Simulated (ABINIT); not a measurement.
# Beyond one shot: GaAs (F-43m)

How far does self-consistency move the gap of GaAs (F-43m)?

Program: ABINIT 10.8.3. Level of theory: PBE and many-body steps on it, plane waves. Results are calculated unless marked as measured.

**The experiments to reproduce.**

- Gap 1.51 eV: band-edge emission energy from PL (direct gap at Gamma); photoluminescence, 633 nm excitation; 77 K; bulk crystal (MBE GaAs matrix around a thin InAs wetting layer on semi-insulating GaAs (100)) (“Photoluminescence of InAs/GaAs quantum dots under direct two-photon excitation”, 2020, pmc:7331710).

- Gap 1.412 ± 0.01 eV: direct gap E0 at Gamma from ellipsometry; variable-angle spectroscopic ellipsometry, parametric critical-point fit; 300 K; bulk crystal (semi-insulating GaAs(001) reference substrate with native oxide) (“Evidence of valence band perturbations in GaAsN/GaAs(001): A combined variable-angle spectroscopic ellipsometry and modulated photoreflectance investigation”, 2008, arxiv:0805.2212).

- Gap 1.418 ± 0.005 eV: direct gap E0 at Gamma from PR; modulated photoreflectance, low-field lineshape fit; 300 K; bulk crystal (semi-insulating GaAs(001) reference substrate) (“Evidence of valence band perturbations in GaAsN/GaAs(001): A combined variable-angle spectroscopic ellipsometry and modulated photoreflectance investigation”, 2008, arxiv:0805.2212).

- Gap 1.42 eV: fundamental direct gap E0 at Gamma, seen as sharp points in Psi and Delta; spectroscopic ellipsometry; 300 K; bulk crystal (semi-insulating GaAs (100) substrate) (“Ellipsometric study of the Electronic Structure of GaMnAs and LT-GaAs”, 2004, arxiv:cond-mat/0404304).

### Step 1. The structure

Symmetry: F-43m, No. 216, cubic system. Conventional cell: a = 5.654 Å, b = 5.654 Å, c = 5.654 Å, α = 90.00°, β = 90.00°, γ = 90.00°. Nearest to Ga lie 4 As at 2.45 Å. As has 4 Ga at 2.45 Å nearest. Farther neighbours are not listed.

The cell and positions come from the Crystallography Open Database and are kept as given unless a step says otherwise.

### Step 2. Empty states on the mesh, 4×4×4 mesh, 103 bands

This step: ABINIT 10.8.3; DFT, PBE, plane waves, norm-conserving pseudopotentials.

The sums over transitions need many empty states on a uniform mesh; this step solves for them.

run.abi reads:

```
acell 3*1.0 Angstrom
rprim 
  0.000000000000 2.826850000000 2.826850000000
  2.826850000000 0.000000000000 2.826850000000
  2.826850000000 2.826850000000 -0.000000000000
ntypat 2
znucl 31 33
natom 2
typat 1 2
xred 
  0.000000000000 0.000000000000 0.000000000000
  0.250000000000 0.250000000000 0.250000000000
pp_dirpath "pseudos"
pseudos "Ga.upf, As.upf"
ecut 45
ngkpt 4 4 4
nshiftk 1
shiftk 0 0 0
kptopt 1
chksymbreak 0
iscf -2
irdden 1
istwfk *1
nband 103
nbdbuf 8
tolwfr 1e-09
nstep 60
prtvol 0
indata_prefix "in"
outdata_prefix "out"
tmpdata_prefix "tmp"
```

The run is started by

```bash
$ OMP_NUM_THREADS=1 mpirun -n 8 abinit run.abi > log
```

Numbers of over 12 decimals in the logs are rounded to 6 here.

Log:

```text
.Version 10.8.3 of ABINIT. v10.8.2 released Aug 2026.

 Symmetries : space group F-4 3 m (#216); Bravais cF (face-center cubic)
[... echo of the input left out ...]
== DATASET  1 ==================================================================
-   mpi_nproc: 8, omp_nthreads: 1 (-1 if OMP is not activated)

--- !DatasetInfo
iteration_state: {dtset: 1, }
dimensions: {natom: 2, nkpt: 8, mband: 103, nsppol: 1, nspinor: 1, nspden: 1, mpw: 4477, }
cutoff_energies: {ecut:  45.0, pawecutdg:  -1.0, }
[...]
2.62694    2.62694    2.67396    2.74550    2.74550    2.74550    2.93907    2.93907
   2.93907    2.96515    2.96515    2.98546    2.98546    2.98546    3.02196    3.02196
   3.02196    3.05490    3.11383    3.11384    3.11386    3.11990    3.11992
 prteigrs : prtvol=0 or 1, do not print more k-points.

== END DATASET(S) ==============================================================
================================================================================

 -outvars: echo values of variables after computation  --------
            nband         103
             nkpt           8
          spgroup         216
 [... the other variables as echoed above ...]

 Calculation completed.
```

It took 28 s on 8 MPI ranks of Intel Xeon Platinum 8259CL at 2.50GHz (Skylake/Cascade Lake), shared host; peak memory 0.67 GiB; 3.7 min of CPU time.

This step gave:

* gap: 0.5078 eV
* k of the valence top: 0, 0, 0
* k of the conduction bottom: 0, 0, 0
* least direct gap: 0.5078 eV
* k points computed: 8
* lowest point of the top converged band, above the valence top: 70.7099 eV

On this mesh the gap is 0.508 eV.

The density comes from a self-consistent run that is not shown.

### Step 3. Screening, 4×4×4 mesh, 95 bands, screening to 136.1 eV

The RPA dielectric matrix is built and inverted for each q.

This step: RPA screening on PBE, plane waves, norm-conserving pseudopotentials.

Edit run.abi of step 2 so:

```diff
@@ -20,10 +20,11 @@
 chksymbreak 0
-iscf -2
-irdden 1
 istwfk *1
-nband 103
-nbdbuf 8
-tolwfr 1e-09
-nstep 60
-prtvol 0
+occopt 1
+irdwfk 1
+optdriver 3
+nband 95
+ecuteps 5
+inclvkb 2
+awtr 1
+symchi 1
 indata_prefix "in"
```

Log:

```text
.Version 10.8.3 of ABINIT. v10.8.2 released Aug 2026.

 Symmetries : space group F-4 3 m (#216); Bravais cF (face-center cubic)
[... echo of the input left out ...]
== DATASET  1 ==================================================================
-   mpi_nproc: 8, omp_nthreads: 1 (-1 if OMP is not activated)

--- !DatasetInfo
iteration_state: {dtset: 1, }
dimensions: {natom: 2, nkpt: 8, mband: 95, nsppol: 1, nspinor: 1, nspden: 1, mpw: 4477, }
cutoff_energies: {ecut:  45.0, pawecutdg:  -1.0, }
electrons: {nelect:   4.40000000E+01, charge:   0.00000000E+00, occopt:   1.00000000E+00, tsmear:   1.00000000E-02, }

 SCREENING: Calculation of the susceptibility and dielectric matrices

 Based on a program developped by R.W. Godby, V. Olevano, G. Onida, and L. Reining.
 Incorporated in ABINIT by V. Olevano, G.-M. Rignanese, and M. Torrent.
.Using double precision arithmetic ; gwpc =  8

[... cell and pseudopotentials left out ...]
--------------------------------------------------------------------------------

 ==== K-mesh for the wavefunctions ====
 Number of points in the irreducible wedge :     8
[... list of points left out ...]
 Together with 24 symmetry operations and time-reversal symmetry
 yields    64 points in the full Brillouin Zone.

 ==== Q-mesh for the screening function ====
 Number of points in the irreducible wedge :     8
[... list of points left out ...]
 Together with 24 symmetry operations and time-reversal symmetry
 yields    64 points in the full Brillouin Zone.

 setmesh: FFT mesh size selected  =    32x   32x   32
          total number of points  =        32768

 vcoul_init : cutoff-mode = AUXILIARY_FUNCTION
 q-points for optical limit:   1
     1)      0.000010    0.000020    0.000030

- screening: taking advantage of time-reversal symmetry
- Maximum band index for partially occupied states nbvw = 22
- Remaining bands to be divided among processors   nbcw = 73
- Number of bands treated by each node ~9

 Number of electrons calculated from density =   44.0000; Expected =   44.0000
 average of density, n =  0.144317
 r_s =    1.1827
 omega_plasma =   36.6450 [eV]

 calculating chi0 at frequencies [eV] :
  1    0.000000E+00    0.000000E+00
  2    0.000000E+00    3.664498E+01

--------------------------------------------------------------------------------
  q-point number  1        q = ( 0.000000, 0.000000, 0.000000) [r.l.u.]
--------------------------------------------------------------------------------
[... chi0 elements left out ...]
 For q-point:  0.000010 0.000020 0.000030
  dielectric constant = 140.4423
  dielectric constant without local fields = 149.5573

  Average fulfillment of the sum rule on Im[epsilon] for q-point    1 :     30.29  [%]
[... wings left out ...]
  q-point number  2        q = ( 0.250000, 0.000000, 0.000000) [r.l.u.]
--------------------------------------------------------------------------------
[... chi0 elements left out ...]
  Average fulfillment of the sum rule on Im[epsilon] for q-point    2 :     35.93  [%]

 [... 6 further q-points ...]
```

It took 52 s on 8 MPI ranks; peak memory 1.9 GiB.

Numbers from this step:

```yaml
eps_infinity_with_local_fields_on_this_mesh_along_the_program_s_q_direction: 140.4
the_same_without_local_fields: 149.6
plasma_frequency: 36.65 eV
plane_waves_in_the_screening_matrix: 169
```

Local fields lower ε∞ by 6 %. The value itself is an artefact of the mesh, where one narrow direct gap carries too much weight.

### Step 4. G0W0

The self-energy is evaluated for the states that the input lists, and the levels follow from it, in one-shot runs by the linearised quasiparticle equation.

This step: G0W0 on PBE, plane waves, norm-conserving pseudopotentials.

Edit run.abi of step 3 so:

```diff
@@ -23,8 +23,15 @@
 irdwfk 1
-optdriver 3
+optdriver 4
 nband 95
+gwcalctyp 0
+ecutsigx 45
+symsigma 1
+nkptgw 1
+kptgw 
+  0.0000000000 0.0000000000 0.0000000000
+bdgw 
+  20 26
 ecuteps 5
-inclvkb 2
-awtr 1
-symchi 1
+irdscr 1
+ppmodel 1
 indata_prefix "in"
```

Log:

```text
.Version 10.8.3 of ABINIT. v10.8.2 released Aug 2026.

 Symmetries : space group F-4 3 m (#216); Bravais cF (face-center cubic)
[... echo of the input left out ...]
== DATASET  1 ==================================================================
-   mpi_nproc: 8, omp_nthreads: 1 (-1 if OMP is not activated)

--- !DatasetInfo
iteration_state: {dtset: 1, }
dimensions: {natom: 2, nkpt: 8, mband: 95, nsppol: 1, nspinor: 1, nspden: 1, mpw: 4477, }
cutoff_energies: {ecut:  45.0, pawecutdg:  -1.0, }
electrons: {nelect:   4.40000000E+01, charge:   0.00000000E+00, occopt:   1.00000000E+00, tsmear:   1.00000000E-02, }

 SIGMA: Calculation of the GW corrections

 Based on a program developped by R.W. Godby, V. Olevano, G. Onida, and L. Reining.
 Incorporated in ABINIT by V. Olevano, G.-M. Rignanese, and M. Torrent.
.Using double precision arithmetic ; gwpc =  8

[... cell and pseudopotentials left out ...]
--------------------------------------------------------------------------------

 ==== K-mesh for the wavefunctions ====
 Number of points in the irreducible wedge :     8
[... list of points left out ...]
 Together with 24 symmetry operations and time-reversal symmetry
 yields    64 points in the full Brillouin Zone.

 ==== Q-mesh for screening function ====
 Number of points in the irreducible wedge :     8
[... list of points left out ...]
 Together with 24 symmetry operations and time-reversal symmetry
 yields    64 points in the full Brillouin Zone.

 vcoul_init : cutoff-mode = AUXILIARY_FUNCTION
 q-points for optical limit:   1
     1)      0.000010    0.000020    0.000030
 setmesh: FFT mesh size selected  =    45x   45x   45
          total number of points  =        91125

 Number of electrons calculated from density =   44.0000; Expected =   44.0000
 average of density, n =  0.144317
 r_s =    1.1827
 omega_plasma =   36.6450 [eV]

 === KS Band Gaps ===
  >>>> For spin  1
   Minimum direct gap =   0.5078 [eV], located at k-point      :   0.0000  0.0000  0.0000
   Fundamental gap    =   0.5078 [eV], Top of valence bands at :   0.0000  0.0000  0.0000
                                       Bottom of conduction at :   0.0000  0.0000  0.0000
 SIGMA fundamental parameters:
 PLASMON POLE MODEL  1
 number of plane-waves for SigmaX                 4477
 number of plane-waves for SigmaC and W            169
 number of plane-waves for wavefunctions          4477
 number of bands                                    95
 number of independent spin polarizations            1
 number of spinorial components                      1
 number of k-points in IBZ                           8
 number of q-points in IBZ                           8
 number of symmetry operations                      24
 number of k-points in BZ                           64
 number of q-points in BZ                           64
 number of frequencies for dSigma/dE                 9
 frequency step for dSigma/dE [eV]                0.25
 number of omega for Sigma on real axis              0
 max omega for Sigma on real axis  [eV]           0.00
 zcut for avoiding poles [eV]                     0.10

 EPSILON^-1 parameters (SCR file):
 dimension of the eps^-1 matrix on file            169
 dimension of the eps^-1 matrix used               169
 number of plane-waves for wavefunctions          4477
 number of bands                                    95
 number of q-points in IBZ                           8
 number of frequencies                               2
 number of real frequencies                          1
 number of imag frequencies                          1

 matrix elements of self-energy operator (all in [eV])

 Perturbative Calculation

--- !SelfEnergy_ee
iteration_state: {dtset: 1, }
kpoint     : [   0.000,    0.000,    0.000, ]
spin       : 1
KS_gap     :    0.508
QP_gap     :    1.150
Delta_QP_KS:    0.642
data: !SigmaeeData |
     Band     E0 <VxcDFT>   SigX SigC(E0)      Z dSigC/dE  Sig(E)    E-E0       E
       20   5.666 -14.357 -16.013   1.282   0.798  -0.253 -14.655  -0.299   5.368
       21   5.666 -14.357 -16.013   1.282   0.798  -0.253 -14.655  -0.299   5.368
       22   5.666 -14.357 -16.013   1.282   0.798  -0.253 -14.655  -0.299   5.368
       23   6.174 -14.700 -10.607  -3.664   0.802  -0.247 -14.356   0.344   6.518
       24   9.403 -11.528  -7.015  -4.242   0.801  -0.248 -11.310   0.217   9.621
       25   9.403 -11.528  -7.015  -4.242   0.801  -0.248 -11.310   0.217   9.621
       26   9.403 -11.528  -7.015  -4.242   0.801  -0.248 -11.310   0.217   9.621

== END DATASET(S) ==============================================================
================================================================================

 -outvars: echo values of variables after computation  --------
           etotal      0.0000000000E+00
            nband          95
             nkpt           8
          spgroup         216
 [... the other variables as echoed above ...]

 Calculation completed.
```

Run time: 12 s. Hardware: 8 MPI ranks; peak memory 1.2 GiB; 93 s of CPU time.

Numbers from this step:

```yaml
g0w0_gap_on_the_points_computed: 1.150 eV
starting_gap_on_the_mesh: 0.5078 eV
k_of_the_valence_top: 0, 0, 0
k_of_the_conduction_bottom: 0, 0, 0
z_at_the_valence_top: 0.798
z_at_the_conduction_bottom: 0.802
least_direct_g0w0_gap_on_the_computed_points: 1.150 eV
```

The gap on the mesh goes from 0.51 eV to 1.15 eV, a correction of +0.64 eV.

### Step 5. QSGW, cycle 1

This step: QSGW on PBE, plane waves, norm-conserving pseudopotentials.

Edit run.abi of step 4 so:

```diff
@@ -25,10 +25,24 @@
 nband 95
-gwcalctyp 0
+gwcalctyp 28
 ecutsigx 45
-symsigma 1
-nkptgw 1
+symsigma 0
+nkptgw 8
 kptgw 
   0.0000000000 0.0000000000 0.0000000000
+  0.2500000000 0.0000000000 0.0000000000
+  0.5000000000 0.0000000000 0.0000000000
+  0.2500000000 0.2500000000 0.0000000000
+  0.5000000000 0.2500000000 0.0000000000
+  -0.2500000000 0.2500000000 0.0000000000
+  0.5000000000 0.5000000000 0.0000000000
+  -0.2500000000 0.5000000000 0.2500000000
 bdgw 
-  20 26
+  20 32
+  20 32
+  20 32
+  20 32
+  20 32
+  20 32
+  20 32
+  20 32
 ecuteps 5
@@ -36,2 +50,3 @@
 ppmodel 1
+rhoqpmix 0.3
 indata_prefix "in"
```

Log:

```text
.Version 10.8.3 of ABINIT. v10.8.2 released Aug 2026.

 Symmetries : space group F-4 3 m (#216); Bravais cF (face-center cubic)
[... echo of the input left out ...]
== DATASET  1 ==================================================================
-   mpi_nproc: 8, omp_nthreads: 1 (-1 if OMP is not activated)

--- !DatasetInfo
iteration_state: {dtset: 1, }
dimensions: {natom: 2, nkpt: 8, mband: 95, nsppol: 1, nspinor: 1, nspden: 1, mpw: 4477, }
cutoff_energies: {ecut:  45.0, pawecutdg:  -1.0, }
electrons: {nelect:   4.40000000E+01, charge:   0.00000000E+00, occopt:   1.00000000E+00, tsmear:   1.00000000E-02, }

 SIGMA: Calculation of the GW corrections

 Based on a program developped by R.W. Godby, V. Olevano, G. Onida, and L. Reining.
 Incorporated in ABINIT by V. Olevano, G.-M. Rignanese, and M. Torrent.
.Using double precision arithmetic ; gwpc =  8

[... cell and pseudopotentials left out ...]
--------------------------------------------------------------------------------

 ==== K-mesh for the wavefunctions ====
 Number of points in the irreducible wedge :     8
[... list of points left out ...]
 Together with 24 symmetry operations and time-reversal symmetry
 yields    64 points in the full Brillouin Zone.

 ==== Q-mesh for screening function ====
 Number of points in the irreducible wedge :     8
[... list of points left out ...]
 Together with 24 symmetry operations and time-reversal symmetry
 yields    64 points in the full Brillouin Zone.

 vcoul_init : cutoff-mode = AUXILIARY_FUNCTION
 q-points for optical limit:   1
     1)      0.000010    0.000020    0.000030
 setmesh: FFT mesh size selected  =    45x   45x   45
          total number of points  =        91125

 Number of electrons calculated from density =   44.0000; Expected =   44.0000
[...]
spin       : 1
KS_gap     :    4.146
QP_gap     :    4.692
Delta_QP_KS:    0.546
data: !SigmaeeData |
     Band     E_DFT   <VxcDFT>   E(N-1)  <Hhartree>   SigX  SigC[E(N-1)]    Z     dSigC/dE  Sig[E(N)]  DeltaE  E(N)_pert E(N)_diago
[...]
--- !SelfEnergy_ee
iteration_state: {dtset: 1, }
kpoint     : [  -0.250,    0.500,    0.250, ]
spin       : 1
KS_gap     :    7.962
QP_gap     :    9.237
Delta_QP_KS:    1.275
data: !SigmaeeData |
     Band     E_DFT   <VxcDFT>   E(N-1)  <Hhartree>   SigX  SigC[E(N-1)]    Z     dSigC/dE  Sig[E(N)]  DeltaE  E(N)_pert E(N)_diago
[...]
31    22.504    -9.299    22.504    31.802    -3.168    -6.373     1.000     0.000    -9.541    -0.242    22.261    22.280
       32    23.433    -9.872    23.433    33.306    -3.645    -6.639     1.000     0.000   -10.283    -0.411    23.022    23.035

 New Fermi energy :        2.182404E-01 Ha ,    5.938625E+00 eV

 === QP Band Gaps ===
  >>>> For spin  1
   Minimum direct gap =   1.2965 [eV], located at k-point      :   0.0000  0.0000  0.0000
   Fundamental gap    =   1.2965 [eV], Top of valence bands at :   0.0000  0.0000  0.0000
                                       Bottom of conduction at :   0.0000  0.0000  0.0000

 writing QP data on file : out_QPS

 Convergence of QP corrections
 >>>>> For spin  1 <<<<<
.  kptgw no:  1; Maximum DeltaE = ( -10.740  -0.011) for band index:  4
.  kptgw no:  2; Maximum DeltaE = ( -12.478  -0.001) for band index:  1
.  kptgw no:  3; Maximum DeltaE = (  -0.120   0.001) for band index:  1
[...]
.  kptgw no:  7; Maximum DeltaE = (   0.291  -0.001) for band index:  1
.  kptgw no:  8; Maximum DeltaE = (   0.116   0.001) for band index:  1

== END DATASET(S) ==============================================================
================================================================================

 -outvars: echo values of variables after computation  --------
           etotal      0.0000000000E+00
            nband          95
             nkpt           8
          spgroup         216
 [... the other variables as echoed above ...]

 Calculation completed.
```

Elapsed: 2.8 min, on 8 MPI ranks; peak memory 2.6 GiB; 22 min of CPU time.

This step gave:

```yaml
quasiparticle_gap_on_the_mesh: 1.297 eV
gap_of_the_density_functional_on_the_mesh: 0.5078 eV
k_of_the_valence_top: 0, 0, 0
k_of_the_conduction_bottom: 0, 0, 0
z_at_the_valence_top: 1
z_at_the_conduction_bottom: 1
least_direct_quasiparticle_gap_on_the_computed_points: 1.297 eV
```

Against G0W0 in ABINIT (4×4×4 mesh, 95 bands, screening to 136.1 eV, Godby-Needs plasmon pole), the gap moves by +0.147 eV.

[end of part 1 of 3]

[Paths, hosts, dates, memory and timing lines, banners, echoed tables and standing remarks are left out of the program output.]

[Logs are printed without paths, hosts, clocks, repeated set-up lines and the standing remarks that a program may print on its own settings, such as how far it seeks lower states.]

[Runs of the session that timed out or met a known fault of the program may be left out.]

[Hosts, paths, dates, database ids (printed as entryN), source tags and the programs' standing remarks are cut or masked in the printed files.]

[G0W0 gaps are taken among the corrected bands and points alone; a level outside them can change the order at an edge.]

[Where the unnamed code stands beside ABINIT at settings called matched, ABINIT's density can come from a denser mesh and the files from another edition; pairs whose starting gaps differed by over 0.03 eV were left out, so agreement reads better than it is.]
